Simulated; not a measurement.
**Formation energy and levels of the substitutional impurity Rb_K in KS (P-62m)**

Aim: at which Fermi levels does Rb_K in KS (P-62m) change its charge? The model is a cell of 24 host atoms with 1 K taken out and 1 Rb put in.

Program: an electronic-structure code. Level of theory: place-levels on PBEsol runs: charge-transition levels and formation energies with image-charge correction and potential alignment at the atomic sites; PAW set soft_1. Results are calculated unless marked as measured.

Most raw output is cut from this account.

## Step 1: Starting point

The cell holds 24 atoms: 11 K, 1 Rb and 12 S. Cell: a = 10.210 Å, b = 10.210 Å, c = 8.463 Å, α = 65.5°, β = 65.5°, γ = 91.8°. It derives from KS (space group P-62m). Nearest the centre at fractional (0.345, 0.655, 0.655): Rb11 at 0.00 Å, S15 at 3.12 Å, S19 at 3.12 Å, S17 at 3.12 Å, S13 at 3.12 Å, S24 at 3.18 Å, S21 at 3.18 Å, K5 at 4.02 Å.

Screening for the image-charge correction: ε∞ = (2.94, 2.94, 3.85), ε0 = (5.17, 5.17, 7.31), computed on the host (DFPT, PBEsol).

The cell's shortest repeat is 8.5 Å.

## Step 2: What was run first

Levels follow from differences of total energies between charge states, each relaxed by itself.

Each atom starts 0.05 Å or so off its site in a random direction: a symmetric start keeps its symmetry, and would miss off-centre moves and Jahn–Teller distortions. Forces are taken at the zone centre alone. The cell holds 1 electron more than the neutral one, with a uniform background that keeps it neutral on the whole. The electron count is odd, so at least one spin is unpaired; this run locks the moment at 1 μB.

The sampling was tested on the host first: at the k-points planned (1x1x1 Gamma-centred) its energy lies 0.022 eV an atom from the dense-mesh value, so the final energies take a denser sampling.

One of the inputs; charge, spin and start change from state to state.

File qm1_M1.relax/input.yaml:

```yaml
crystal:
  lattice:
    - [-4.23166888, 7.32946544, 5.71091014]
    - [8.46333771, 3.0e-08, 5.71091014]
    - [4.23166883, 7.32946547, 0.0]
  atoms:
    - { symbol: K, position: [0.07219077, 0.42780923, 0.57219077] }
    - { symbol: K, position: [0.57219077, 0.92780923, 0.07219077] }
    - { symbol: K, position: [0.25, 0.25, 0.10561846] }
    - { symbol: K, position: [0.75, 0.75, 0.60561846] }
    - { symbol: K, position: [0.42780923, 0.07219077, 0.57219077] }
    - { symbol: K, position: [0.92780923, 0.57219077, 0.07219077] }
    - { symbol: K, position: [0.15481767, 0.84518233, 0.15481767] }
    - { symbol: K, position: [0.65481767, 0.34518233, 0.65481767] }
    - { symbol: K, position: [0.0, 0.0, 0.69036467] }
    - { symbol: K, position: [0.5, 0.5, 0.19036467] }
    - { symbol: K, position: [0.34518233, 0.65481767, 0.65481767] }
    - { symbol: K, position: [0.84518233, 0.15481767, 0.15481767] }
    - { symbol: S, position: [0.42687312, 0.76020646, 0.90646021] }
    - { symbol: S, position: [0.92687312, 0.26020646, 0.40646021] }
    - { symbol: S, position: [0.23979354, 0.57312688, 0.09353979] }
    - { symbol: S, position: [0.73979354, 0.07312688, 0.59353979] }
    - { symbol: S, position: [0.07312688, 0.73979354, 0.59353979] }
    - { symbol: S, position: [0.57312688, 0.23979354, 0.09353979] }
    - { symbol: S, position: [0.26020646, 0.92687312, 0.40646021] }
    - { symbol: S, position: [0.76020646, 0.42687312, 0.90646021] }
    - { symbol: S, position: [0.3429321, 0.3429321, 0.6570679] }
    - { symbol: S, position: [0.8429321, 0.8429321, 0.1570679] }
    - { symbol: S, position: [0.1570679, 0.1570679, 0.8429321] }
    - { symbol: S, position: [0.6570679, 0.6570679, 0.3429321] }
  supercell: [1, 1, 1]
  defects: [{ substitution: { at: 10, symbol: Rb } }]
total_charge: -1
basis:
  ecutwfc: 420
  xc_grid: 2
hamiltonian:
  xc: pbesol
  pseudopotentials: { kind: paw, paw: { folder: soft_1 }, xc_functional: pbe }
kpoints:
  mp_grid: { grid: [1, 1, 1] }
magnetization:
  spin_polarized: true
  initial_magnetization: 1
  spin_locking: { lock_magnetization: hard }
scf:
  occupations: { method: fixed }
  max_iter: 80
output:
  forces: true
  charged_corrections: { epsilon: [2.94, 2.94, 3.85], static_epsilon: [5.17, 5.17, 7.31] }
relax:
  f_tol: 0.02
  max_steps: 80
  random_displacement: { amplitude: 0.05, seed: 4151 }
checkpoint:
  write: "../qm1_M1.relax.run"
  compress: false
  write_wavefunctions: true
  write_every: 100000
```

On the command line:

```
$ dft run input.yaml --threads 4 --pin off --max-ram 15073MiB --backend cpu --events-out ev --progress --plain --runs-dir out
```

The relaxed structure is kept and the sampling changed to a 2×2×2 shifted mesh.

The run of this state that the levels use, under PBEsol:

File qm1_M1.point/input.yaml:

```yaml
crystal:
  checkpoint: "../qm1_M1.relax.run"
  host: checkpoint
total_charge: -1
basis:
  ecutwfc: 420
  xc_grid: 2
hamiltonian:
  xc: pbesol
  pseudopotentials: { kind: paw, paw: { folder: soft_1 }, xc_functional: pbe }
kpoints:
  mp_grid: { grid: [2, 2, 2], shift: [0.5, 0.5, 0.5] }
magnetization:
  spin_polarized: true
  initial_magnetization: 1
  spin_locking: { lock_magnetization: hard }
scf:
  occupations: { method: fermi_dirac, width: 0.01 }
  max_iter: 80
output:
  forces: true
  eigenvalues: true
  charged_corrections:
    epsilon: [2.94, 2.94, 3.85]
    static_epsilon: [5.17, 5.17, 7.31]
    defect_position: [0.345182, 0.654818, 0.654818]
  eigenstates: { localisation: true }
  populations: true
  efg: {}
  band_densities: [{ bands: [v1, v1] }, { bands: [c1, c1] }]
  write_density: true
  write_potential: true
  volumetric_format: npy
  elf: true
checkpoint:
  read: "../qm1_M1.relax.run"
  write: "../qm1_M1.point.run"
  compress: false
  write_wavefunctions: false
  write_every: 100000
```

Relaxations under PBEsol at the zone centre alone; times on 4 threads of Arm Neoverse V1, shared host:

```csv
charge,moment (μB),occupations,outcome,steps,largest displacement against the far atoms (Å),time
−1,1,fixed,converged,13,0.15,77 s
0,0,fixed,converged,4,0.10,6.3 s
+1,1,fixed,converged,7,0.12,33 s
```

Single points under PBEsol at a 2×2×2 shifted mesh; times on 4 threads of Arm Neoverse V1, shared host:

```csv
charge,moment (μB),occupations,outcome,time
−1,1,fermi-dirac,converged,49 s
0,0,fermi-dirac,converged,19 s
+1,1,fermi-dirac,converged,48 s
```

Distances (Å) from Rb11 to the nearest atoms after relaxation with PBEsol:

```
charge  moment (μB)      1.      2.      3.      4.      5.      6.
    −1            1  S 3.17  S 3.17  S 3.21  S 3.21  S 3.25  S 3.25
     0            0  S 3.19  S 3.19  S 3.19  S 3.19  S 3.22  S 3.22
    +1            1  S 3.19  S 3.19  S 3.22  S 3.22  S 3.22  S 3.22
```

## Step 3: place-levels, PBEsol, a 2×2×2 shifted mesh

A charged cell interacts with its images and the background, and its potential has another zero than the host's. place-levels removes the first by a point-charge model, screened by the static dielectric constant since the ions have relaxed around the charge, and the second by comparing potentials at atoms far from the defect.

The host is a run of the defect-free crystal in the same cutoffs, grids and k-points, so that basis and sampling errors cancel in part in the differences. Its band edges come from a run of the primitive cell that searches the zone for them. Chemical potentials are energies per atom of K (bcc) and Rb (bcc), run with the same functional and cutoff.

File levels.point.yaml:

```yaml
host:
  run: host.point.run
  levels_from: { run: edges.point.run }
states: [qm1_M1.point.run, q0.point.run, qp1_M1.point.run]
geometry_from:
  qm1_M1.point.run: qm1_M1.relax.run
  q0.point.run: q0.relax.run
  qp1_M1.point.run: qp1_M1.relax.run
  host.point.run: host.relax.run
chemical_potentials:
  K:
    energy: -1516.030681
    dataset: <sha256 of the dataset>
  Rb:
    energy: -3217.00548
    dataset: <sha256 of the dataset>
epsilon: [2.94, 2.94, 3.85]
static_epsilon: [5.17, 5.17, 7.31]
vertical:
  - { from: qm1_M1.point.run, to: qm1_M1.point_neutral.run }
  - { from: qp1_M1.point.run, to: qp1_M1.point_neutral.run }
```

On the command line:

```
$ dft place-levels levels.point.yaml -- --threads 4 --pin off --max-ram 15073MiB
```

It took 0.26 s on 4 threads of Arm Neoverse V1, shared host.

Under PBEsol the gap is 1.42 eV, (+1/0) -0.02 (outside the gap) (with band filling), (0/−1) 1.71 (outside the gap) eV.

Levels between the charges placed, in eV above the valence top:

```csv
,gap (eV),(+1/0),(0/−1)
PBEsol,1.42,-0.02,1.71
```

Corrections by state:

```
charge  moment (μB)  image terms and alignment (eV)  band filling (eV)                               ε used  over the lowest of its charge, as the program ranks them, band filling apart (eV)
    +1          1.0                           0.337             -0.370  principal values (5.17, 5.17, 7.31)                                                                              0.000
     0          0.0                           0.000                  -                                    -                                                                              0.000
    −1          1.0                           0.127                  -  principal values (5.17, 5.17, 7.31)                                                                              0.000
```

The charged structures listed were also run neutral, and place-levels reads from each pair, by the potential or the spins, how wide the charge is by which they differ; that can be the carrier of either run.

```
charge  rms radius (Å)  spread where it is widest against the cell (Å)  wide from (Å)  reading
    +1             6.5                                            3.28           1.18     wide
    −1             6.3                                            4.00           1.56     wide
```

The neutral runs of these pairs need not share the spin of the lowest neutral state, and very wide values only mean spread over the cell.

From the program's caveats on the states, each cut to its opening words:

- charge +1 (1 μB): it parts from the run at its places by a charge that spreads by about 3.3 Å along one vector (1.2 Å or more is wide), by its potential at epsilon [2.94, 2.94, [...]
- charge +1 (1 μB): a band-filling correction moves a carrier to the host's band edge, which changes its energy by -0.370 eV
- charge −1 (1 μB): it parts from the run at its places by a charge that spreads by about 4 Å along one vector (1.6 Å or more is wide), by its potential at epsilon [2.94, 2.94, [...]
- charge −1 (1 μB): its alignment with the host at atomic sites is doubtful: the mean over the far sites moves by -0.2836 eV from their farther parts to their nearer, more than [...]
- charge −1 (1 μB): the far atoms show a dipole or second moment of the defect's charge, for which the correction takes or leaves out 2.249 eV: further moments aren't read, and [...]
- charge −1 (1 μB): its displacements don't fall off away from the defect: farther atoms stand 0.096 Å off the host's places

The host's formation energy from the elements is -0.960 eV per atom; it sets how far the chemical potentials can move.

Formation energies (eV), K-rich (Δμ(K) = 0.00 eV, Δμ(S) = -1.92 eV, Δμ(Rb) = 0.00 eV):

```csv
charge,Fermi level at the valence top,at the conduction bottom
+1,0.12,1.54
0,0.10,0.10
−1,1.82,0.40
```

Formation energies (eV), S-rich (Δμ(S) = 0.00 eV, Δμ(K) = -1.92 eV, Δμ(Rb) = 0.00 eV):

| charge | Fermi level at the valence top | at the conduction bottom |
| --- | --- | --- |
| +1 | -1.80 | -0.38 |
| 0 | -1.81 | -1.81 |
| −1 | -0.10 | -1.52 |

## Step 4: The same at the relaxations' own k-points

The relaxations' own energies give the levels at their sampling, for comparison.

File levels.relax_mesh.yaml:

```yaml
host:
  run: host.relax.run
  levels_from: { run: edges.relax.run }
states: [qm1_M1.relax.run, q0.relax.run, qp1_M1.relax.run]
chemical_potentials:
  K:
    energy: -1516.030681
    dataset: <sha256 of the dataset>
  Rb:
    energy: -3217.00548
    dataset: <sha256 of the dataset>
```

On the command line:

```
$ dft place-levels levels.relax_mesh.yaml -- --threads 4 --pin off --max-ram 15073MiB
```

It took 0.1 s on 4 threads.

Levels between neighbouring charges, in eV above the valence top:

```
                       gap (eV)  (+1/0)  (0/−1)
the zone centre alone      1.42   -0.01    1.48
 a 2×2×2 shifted mesh      1.42   -0.02    1.71
```

Going from the zone centre alone to a 2×2×2 shifted mesh moves the levels that carry no band-filling term by up to 0.23 eV and formation energies against the elements by up to 0.22 eV; band-filling terms, which differ between samplings, are in these energies.

## Step 5: Levels against the band edges, PBEsol, k-mesh 1x1x1 Gamma

File qm1_M1.s0/input.yaml:

```yaml
crystal:
  checkpoint: "../qm1_M1.relax.run"
  host: checkpoint
total_charge: -1
basis:
  ecutwfc: 420
  xc_grid: 2
hamiltonian:
  xc: pbesol
  pseudopotentials: { kind: paw, paw: { folder: soft_1 }, xc_functional: pbe }
kpoints:
  mp_grid: { grid: [1, 1, 1] }
magnetization:
  spin_polarized: true
  initial_magnetization: 1
  spin_locking: { lock_magnetization: hard }
scf:
  occupations: { method: fixed }
  max_iter: 80
output:
  forces: true
  eigenvalues: true
  charged_corrections:
    epsilon: [2.94, 2.94, 3.85]
    static_epsilon: [5.17, 5.17, 7.31]
    defect_position: [0.345182, 0.654818, 0.654818]
checkpoint:
  read: "../qm1_M1.relax.run"
  write: "../qm1_M1.s0.run"
  compress: false
  write_wavefunctions: false
  write_every: 100000
```

Wall time 2.5 s (4 threads); peak memory 0.83 GiB; 8.7 s of CPU time.

File levels.s0.yaml:

```yaml
host:
  run: host.s0.run
  levels_from: { run: edges.s0.run }
states: [qm1_M1.s0.run, q0.s0.run, qp1_M1.s0.run]
geometry_from:
  qm1_M1.s0.run: qm1_M1.relax.run
  q0.s0.run: q0.relax.run
  qp1_M1.s0.run: qp1_M1.relax.run
  host.s0.run: host.relax.run
chemical_potentials:
  K:
    energy: -1516.030681
    dataset: <sha256 of the dataset>
  Rb:
    energy: -3217.00548
    dataset: <sha256 of the dataset>
```

On the command line:

```
$ dft place-levels levels.s0.yaml -- --threads 4 --pin off --max-ram 15073MiB
```

The job ended after 0.16 s (4 threads).

Under PBEsol the gap is 1.42 eV, (+1/0) -0.01 (outside the gap) (with band filling), (0/−1) 1.48 (outside the gap) eV.

## Step 6: Levels against the band edges, PBEsol, k-mesh 1x1x1 quarter point

The energy is taken again at one point at (¼, ¼, ¼), on the same structure.

qm1_M1.s1/input.yaml, as its differences from qm1_M1.s0/input.yaml of step 5:

```diff
@@ -11,3 +11,3 @@
 kpoints:
-  mp_grid: { grid: [1, 1, 1] }
+  mp_grid: { grid: [1, 1, 1], shift: [0.25, 0.25, 0.25] }
 magnetization:
@@ -17,3 +17,3 @@
 scf:
-  occupations: { method: fixed }
+  occupations: { method: fermi_dirac, width: 0.01 }
   max_iter: 80
@@ -28,3 +28,3 @@
   read: "../qm1_M1.relax.run"
-  write: "../qm1_M1.s0.run"
+  write: "../qm1_M1.s1.run"
   compress: false
```

It took 11 s on 4 threads; peak memory 1.2 GiB; 43 s of CPU time.

File levels.s1.yaml:

```yaml
host:
  run: host.s1.run
  levels_from: { run: edges.s1.run }
states: [qm1_M1.s1.run, q0.s1.run, qp1_M1.s1.run]
geometry_from:
  qm1_M1.s1.run: qm1_M1.relax.run
  q0.s1.run: q0.relax.run
  qp1_M1.s1.run: qp1_M1.relax.run
  host.s1.run: host.relax.run
chemical_potentials:
  K:
    energy: -1516.030681
    dataset: <sha256 of the dataset>
  Rb:
    energy: -3217.00548
    dataset: <sha256 of the dataset>
```

On the command line:

```
$ dft place-levels levels.s1.yaml -- --threads 4 --pin off --max-ram 15073MiB
```

It took 0.16 s on 4 threads.

Under PBEsol the gap is 1.42 eV, (+1/0) -0.03 (outside the gap) (with band filling), (0/−1) 1.72 (outside the gap) (with band filling) eV; the stage before (PBEsol, at other k-points) gave a gap of 1.42 eV and levels within 0.24 eV of these.

## Step 7: Levels against the band edges, PBEsol, k-mesh 1x1x1 zone corner

The energy is taken again at a 1×1×1 shifted mesh, on the same structure.

qm1_M1.s2/input.yaml, as its differences from qm1_M1.s1/input.yaml of step 6:

```diff
@@ -11,3 +11,3 @@
 kpoints:
-  mp_grid: { grid: [1, 1, 1], shift: [0.25, 0.25, 0.25] }
+  mp_grid: { grid: [1, 1, 1], shift: [0.5, 0.5, 0.5] }
 magnetization:
@@ -28,3 +28,3 @@
   read: "../qm1_M1.relax.run"
-  write: "../qm1_M1.s1.run"
+  write: "../qm1_M1.s2.run"
   compress: false
```

It took 11 s on 4 threads; peak memory 1.1 GiB; 42 s of CPU time.

File levels.s2.yaml:

```yaml
host:
  run: host.s2.run
  levels_from: { run: edges.s2.run }
states: [qm1_M1.s2.run, q0.s2.run, qp1_M1.s2.run]
geometry_from:
  qm1_M1.s2.run: qm1_M1.relax.run
  q0.s2.run: q0.relax.run
  qp1_M1.s2.run: qp1_M1.relax.run
  host.s2.run: host.relax.run
chemical_potentials:
  K:
    energy: -1516.030681
    dataset: <sha256 of the dataset>
  Rb:
    energy: -3217.00548
    dataset: <sha256 of the dataset>
```

On the command line:

```
$ dft place-levels levels.s2.yaml -- --threads 4 --pin off --max-ram 15073MiB
```

Run time: 0.16 s. Hardware: 4 threads.

Under PBEsol the gap is 1.42 eV, (+1/0) -0.05 (outside the gap) (with band filling), (0/−1) 1.57 (outside the gap) (with band filling) eV; the stage before (PBEsol, at other k-points) gave a gap of 1.42 eV and levels within 0.15 eV of these.

(Part 1 of 2 ends here.)

[Logs are printed without paths, hosts, clocks, repeated set-up lines and the standing remarks that a program may print on its own settings, such as how far it seeks lower states.]

[Hosts, paths, dates, database ids (printed as entryN), source tags and the programs' standing remarks are cut or masked in the printed files.]

[Where a table of states has a column of steps, it counts the stored structures, which are thinned; the runs took as many ionic steps or more.]

[A defect's name tells the site on which it was built; relaxed atoms can leave that site.]

[For some hosts the program warned that the k-mesh of the response run may be too coarse for force constants and the static dielectric constant; such warnings are not shown here.]
